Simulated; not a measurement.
# The hydrogen on a lattice site H_O in Na2WO4 (Fd-3m) at charge +1, part 2 of 2

Wanted: the geometry of H_O at charge +1 in Na2WO4 (Fd-3m), and the states that it brings. We take a cell of 56 host atoms with 1 O taken out and 1 H put in.

Plane-wave PAW DFT, PBEsol; relaxation and single points of a defect supercell at fixed charge in a uniform background.

So far: Set-up; Geometry, PBEsol.

### 3. Levels and charges at this geometry

Level of this step: plane-wave PAW DFT, PBEsol; single point of a charged defect supercell on the structure relaxed with PBEsol.

This run also reports how far each state near the gap is spread.

Contents of qp1.point/input.yaml:

```yaml
crystal:
  checkpoint: "../qp1.relax_smeared.run"
  host: checkpoint
total_charge: 1
basis:
  ecutwfc: 420
  xc_grid: 2
hamiltonian:
  xc: pbesol
kpoints:
  mp_grid: { grid: [1, 1, 1] }
scf:
  occupations: { method: fermi_dirac, width: 0.01 }
  max_iter: 100
output:
  forces: true
  eigenvalues: true
  charged_corrections:
    epsilon: 2.87
    static_epsilon: 6.09
    defect_position: [0.386712, 0.386712, 0.386712]
  eigenstates: { localisation: true }
  populations: true
  band_densities: [{ bands: [v1, v1] }, { bands: [c1, c1] }]
  write_density: true
  write_potential: true
  volumetric_format: npy
checkpoint:
  read: "../qp1.relax_smeared.run"
  write: "../qp1.point.run"
  compress: false
  write_wavefunctions: false
  write_every: 100000
```

Run with:

```bash
dft run input.yaml --threads 4 --pin off --max-ram 7536MiB --backend cpu --events-out ev --progress --plain --runs-dir out
```

Numbers of over 12 decimals in the logs are rounded to 6 here.

The program printed:

```text
[...]
crystal.checkpoint: the structure is that of <dir>, a `relax` run, at its step 8: its result, under pbesol at a charge of 1 e; 56 atoms read, 0 with a starting moment; crystal.structure_sha256 for this input is
[...]
Crystal: 56 atoms, lattice volume = 755.835 Å³
Basis set: ecut = 420 eV, 14771 PW (Γ), exchange–correlation on 128×128×128 points (8 copies of the dense FFT grid, shifted against one another)
Bands: 277, of which v1, the nominal top of the filled ones, is band 221 counted from 1 (220 counted from 0)
Symmetry: 1 space group operations
[...]
k-points: 1
[...]
SCF iter   1: F=—  HF=-123113.196014 eV  |F-HF|=—  |Δ(HF+E_count)|=         —  Δρ=4.40e-6  dr2=8.88e-8  ethr=6.36e-11  ⟨swp⟩=3.0  Hψ=432  notcnv=0
[...]
SCF iter   2: F=-123113.196014 eV  HF=-123113.196014 eV  |F-HF|=2.48e-8  |Δ(HF+E_count)|=   5.88e-8  Δρ=2.27e-6  dr2=2.76e-8  ethr=2.01e-11  ⟨swp⟩=8.0  Hψ=1456  notcnv=0
SCF 1 converged in 2 iterations: F = -123113.196014 eV  dr2 = 2.76e-8
[...]
SCF converged after 2 iterations
Free energy (F): -123113.196014 eV
[...]
Internal energy: -123113.196014 eV  (E = F + TS)
E sigma→0 (E₀):  -123113.196014 eV
Fermi energy:    6.218017 eV
[...]
--- Forces (eV/Å), atoms counted from 1 ---
  atom   1  Na     0.00024672     0.00011392    -0.00118005
  atom   2  Na     0.00069129     0.00010669    -0.00072642
  [... 2 atoms left out ...]
  atom   5  Na    -0.00015095     0.00061696     0.00066935
  [... 3 atoms left out ...]
  atom   9  Na     0.00034457    -0.00070874     0.00052702
  [... 14 atoms left out ...]
  atom  24  W      0.00082298    -0.00174172     0.00242981
  [... 1 atom left out ...]
  atom  26  O      0.00104220    -0.00231005    -0.00325214
  [... 7 atoms left out ...]
  atom  34  O     -0.00087492    -0.00199796     0.00156359
  [... 7 atoms left out ...]
  atom  42  O     -0.00197025    -0.00017029    -0.00055219
  [... 4 atoms left out ...]
  atom  47  O      0.00096875     0.00211778     0.00058034
  [... 4 atoms left out ...]
  atom  52  O      0.00198691     0.00100840    -0.00097003
  atom  53  H      0.00108026     0.00339266     0.00264218
  [... 3 atoms left out ...]
  max |Σ_I F_I| component: 1.05e-4 eV/Å
--- Charged-cell corrections in eV (Makov–Payne, q = +1.000 e, ε = 2.870 of the electrons, 6.090 with the ions) ---
[...]
E_corr1          = +0.781392  (monopole, q²α_M/2εL)
  F Makov-Payne    = n/a  (the rows are of the electrons' constant alone; dft place-levels tells what screens the charge)
[...]
--- Band table (eV) ---
[...]
--- Löwdin populations: 56 sites ---
  site symbol       q [e]
     0     Na      8.2623
     1     Na      8.2616
  [... 2 atoms left out ...]
     4     Na      8.2624
  [... 3 atoms left out ...]
     8     Na      8.2624
  [... 14 atoms left out ...]
    23      W     12.3957
  [... 1 atom left out ...]
    25      O      6.7395
  [... 7 atoms left out ...]
    33      O      6.7395
  [... 7 atoms left out ...]
    41      O      6.6134
  [... 4 atoms left out ...]
    46      O      6.6134
  [... 4 atoms left out ...]
    51      O      6.6134
    52      H      1.2253
  [... 3 atoms left out ...]
  spilling = 0.004482 (of n_electrons = 442.000000)
--- Band densities, each state counted as filled ---
  window                                       electrons  max residual (eV)  cut levels
  bands: [v1, v1]                               2.000000             2.0e-9           0
  bands: [c1, c1]                               2.000000             3.7e-5           1
```

It took 3.7 s on 4 threads of Arm Neoverse V2, shared host; peak memory 0.86 GiB; 12 s of CPU time.

From eigenstates.tsv, first k-point; energies on the run's zero. The participation number counts the atoms that a state is spread over, of 56; bands count from 0.

```csv
spin,band,energy (eV),occupation,participation,largest share on,share
both,215,4.273,2.00,14.1,O27,0.12
both,216,4.284,2.00,15.4,O40,0.12
both,217,4.284,2.00,15.4,O40,0.12
both,218,4.340,2.00,22.6,O55,0.07
both,219,4.340,2.00,22.6,O54,0.07
both,220,4.348,2.00,22.3,O44,0.06
both,221,8.088,0.00,3.7,W24,0.46
both,222,8.089,0.00,3.7,W24,0.46
both,223,9.005,0.00,8.6,W24,0.28
both,224,9.471,0.00,48.0,W19,0.04
both,225,9.603,0.00,7.8,W19,0.31
```

Under PBEsol at the zone centre alone, the highest filled state is spread over 22 of 56 atoms, and the lowest empty one, 3.74 eV above it, is spread over 4 of 56 atoms.

Löwdin populations of the atoms near the centre, and their excess over far atoms of the same element, which can also hold differences between inequivalent host sites (the log counts sites from 0):

```csv
atom,distance from the centre (Å),electrons,excess
H53,0.19,1.225,-
W24,1.93,12.396,0.138
Na9,2.57,8.262,0.000
Na1,2.57,8.262,0.000
Na5,2.58,8.262,0.000
O42,2.96,6.613,-0.116
O52,2.96,6.613,-0.116
O47,2.97,6.613,-0.116
```

Smooth density of the highest filled band in the ac plane at fractional y = 0.387, through the centre, with atoms of Na and O and H within 0.45 Å of it.

Values in units of 1e-2 Å⁻³, 13 rows by 16 columns, each cell a mean:
```
0.0 0.0 0.1 0.1 0.0 0.1 0.0 0.0 0.0 0.0 0.0 0.0 0.0 0.1 0.1 0.0
0.0 0.0 0.0 0.0 0.2 1.1 0.3 0.1 0.0 0.0 0.0 0.0 0.0 0.1 0.2 0.1
0.0 0.0 0.1 0.0 0.1 0.4 0.1 0.0 0.0 0.0 0.0 0.0 0.0 0.0 0.0 0.0
0.2 1.0 1.0 0.1 0.0 0.0 0.0 0.0 0.0 0.1 0.0 0.0 0.0 0.0 0.0 0.0
0.3 3.3 4.8 1.9 0.2 0.0 0.0 0.0 0.1 0.5 0.2 0.0 0.0 0.0 0.0 0.0
0.1 0.2 3.3 2.2 0.3 0.0 0.0 0.0 0.0 0.1 0.4 0.1 0.0 0.0 0.0 0.0
0.0 0.0 0.2 0.2 0.0 0.0 0.0 0.0 0.0 0.0 0.0 0.0 0.0 0.0 0.0 0.0
0.0 0.0 0.0 0.0 0.0 0.0 0.0 0.0 0.0 0.0 0.0 0.0 0.0 0.2 0.1 0.0
0.0 0.0 0.0 0.0 0.0 0.0 0.0 0.0 0.0 0.0 0.0 0.0 0.1 1.0 0.6 0.0
0.1 0.2 0.1 0.0 0.0 0.0 0.0 0.0 0.2 0.6 0.4 0.0 0.1 0.1 0.1 0.0
0.9 4.5 1.0 0.1 0.0 0.0 0.0 0.1 0.6 5.3 2.6 0.4 0.1 0.0 0.0 0.1
1.0 5.9 7.8 1.3 0.1 0.0 0.0 0.0 0.2 1.0 5.0 1.8 0.2 0.0 0.0 0.1
0.0 0.7 2.3 0.6 0.1 0.0 0.0 0.0 0.0 0.1 0.6 0.3 0.1 0.0 0.0 0.0
```
Columns run along a (9.1 Å), rows up along c (9.1 Å). Atoms in or near the plane, at fractional coordinates: Na at (0.11, 0.37), Na at (0.63, 0.88), Na at (0.37, 0.11), Na at (0.88, 0.63), O at (0.14, 0.63), O at (0.63, 0.14), O at (0.37, 0.85), O at (0.85, 0.37), O at (0.11, 0.11), O at (0.62, 0.62), H at (0.40, 0.40), O at (0.89, 0.89).

Smooth density of the lowest empty band in the ac plane at fractional y = 0.387, through the centre, with atoms of Na and O and H within 0.45 Å of it.

Ten steps, logarithmic in the rise over the least value, from '_' (0.00 Å⁻³) to '@' (0.15 Å⁻³), each cell a mean:
```
____________________________________________________
__________________..________________________________
________________....________________________________
__________________----..____________________________
__________________::::..____________________________
______________________________......________________
__________________________..::----::....____________
____........____..::::::....--++**++--..____________
____::::==--__..::--====--::++%%@@##==::____________
______..==::__::--++++****====%%@@##==::____________
________..____::==**##%%%%%%++==++==::..____________
____________..--==**##%%@@@@%%++::::..______________
____________..--==++**##@@@@%%**==::..______________
____________..::------++##%%%%**==::..____....______
____________..........==**####**==--..__..--::______
________________....::--++++++==--::..____::....____
__________________..::----==----::....______________
____________________..::::::::..____________________
______________________....____......________________
______________________________--==::________________
______________________________::--::________________
________________________________::::..______________
__________________________________..________________
____________________________________________________
```
Columns run along a (9.1 Å), rows up along c (9.1 Å). Atoms in or near the plane, at fractional coordinates: Na at (0.11, 0.37), Na at (0.63, 0.88), Na at (0.37, 0.11), Na at (0.88, 0.63), O at (0.14, 0.63), O at (0.63, 0.14), O at (0.37, 0.85), O at (0.85, 0.37), O at (0.11, 0.11), O at (0.62, 0.62), H at (0.40, 0.40), O at (0.89, 0.89).

Electrostatic potential energy in the ac plane at fractional y = 0.387, through the centre, with atoms of Na and O and H within 0.45 Å of it. With pseudopotentials it is smooth inside the atoms' cores, unlike the true potential.

Ten even steps from '0' (-45 eV) to '9' (11 eV), each cell a mean:
```
77899999999999987899998777
88999999977999841379983137
99999999522799710069961027
99999998401699841279984259
99999988645899987789998899
99999888889999999999999999
99998888999999999999998889
99744789999999864799973258
99511599999999610389850028
99622699999988610389961048
99978999999888765799987789
99999999999877789999999999
99889999998887889999999999
97437899984688899999965799
84004899972599999999721389
85005899998899999999731389
98668999999999999988876799
99999999999999999988899999
99999999989999987888899999
99657999866899842379999999
96103898401589830279999999
85103898300489963599999998
77557999734799999999999987
67899999988999999999999987
```
Columns run along a (9.1 Å; values clipped at the 3rd and 97th percentile), rows up along c (9.1 Å). Atoms in or near the plane, at fractional coordinates: Na at (0.11, 0.37), Na at (0.63, 0.88), Na at (0.37, 0.11), Na at (0.88, 0.63), O at (0.14, 0.63), O at (0.63, 0.14), O at (0.37, 0.85), O at (0.85, 0.37), O at (0.11, 0.11), O at (0.62, 0.62), H at (0.40, 0.40), O at (0.89, 0.89).

From the caveats of place-levels on the PBEsol run of this state at the zone centre alone, each cut to its opening words:

- charge +1: its only k-point is the zone centre, where a defect's energies can be off by tenths of an eV or more

### 4. Summary of results

* charge: +1
* total moment: none, the run has no spin polarisation
* energy gained in the first finished relaxation of this state as set up: 1.78 eV, from the randomly displaced start
* largest displacement from the ideal sites: 0.20 Å
* neighbours of H53: W 1.74, Na 2.70, Na 2.70, Na 2.70, O 2.81, O 2.81, O 2.81 Å
* correction by place-levels, image charge and alignment (PBEsol): 0.26 eV
* move of H53 off its site: 0.19 Å
* highest filled state at the first k-point: spread over 22 of 56 atoms
* lowest empty state at the first k-point: 3.74 eV above it, spread over 4 of 56 atoms

In words: At charge +1 the cell relaxes by 1.78 eV from its start (a figure that depends in part on that start) in its first finished relaxation; after the last one (PBEsol) atoms stand up to 0.20 Å from the ideal sites; at the first k-point the highest filled state is spread over 22 of 56 atoms and the lowest empty one lies 3.74 eV above it. place-levels (PBEsol) holds charge +1 at 0 μB, and puts (+1/−1) at 3.93 eV above the valence top, with a gap of 4.98 eV. The energy fell by 1.784 eV from the randomly displaced start; against the sites as typed, Na5 ends farthest off, by 0.20 Å, once the mean shift is taken out. Against a neutral run at the same places, place-levels reads the difference in charge as narrow (1.28 Å where it is widest against the cell, wide from 1.58 Å); the carrier so read can be that of either run. Keep in mind: sampling at the zone centre alone can move energies of charged and open-shell states by tenths of an eV or more in cells of this size; PBEsol makes the gap too small and tends to spread out bound carriers; spin–orbit coupling, which can matter with heavy atoms, is left out.

[Logs are printed without paths, hosts, clocks, repeated set-up lines and the standing remarks that a program may print on its own settings, such as how far it seeks lower states.]

[Hosts, paths, dates, database ids (printed as entryN), source tags and the programs' standing remarks are cut or masked in the printed files.]

[A defect's name tells the site on which it was built; relaxed atoms can leave that site.]

[For some hosts the program warned that the k-mesh of the response run may be too coarse for force constants and the static dielectric constant; such warnings are not shown here.]
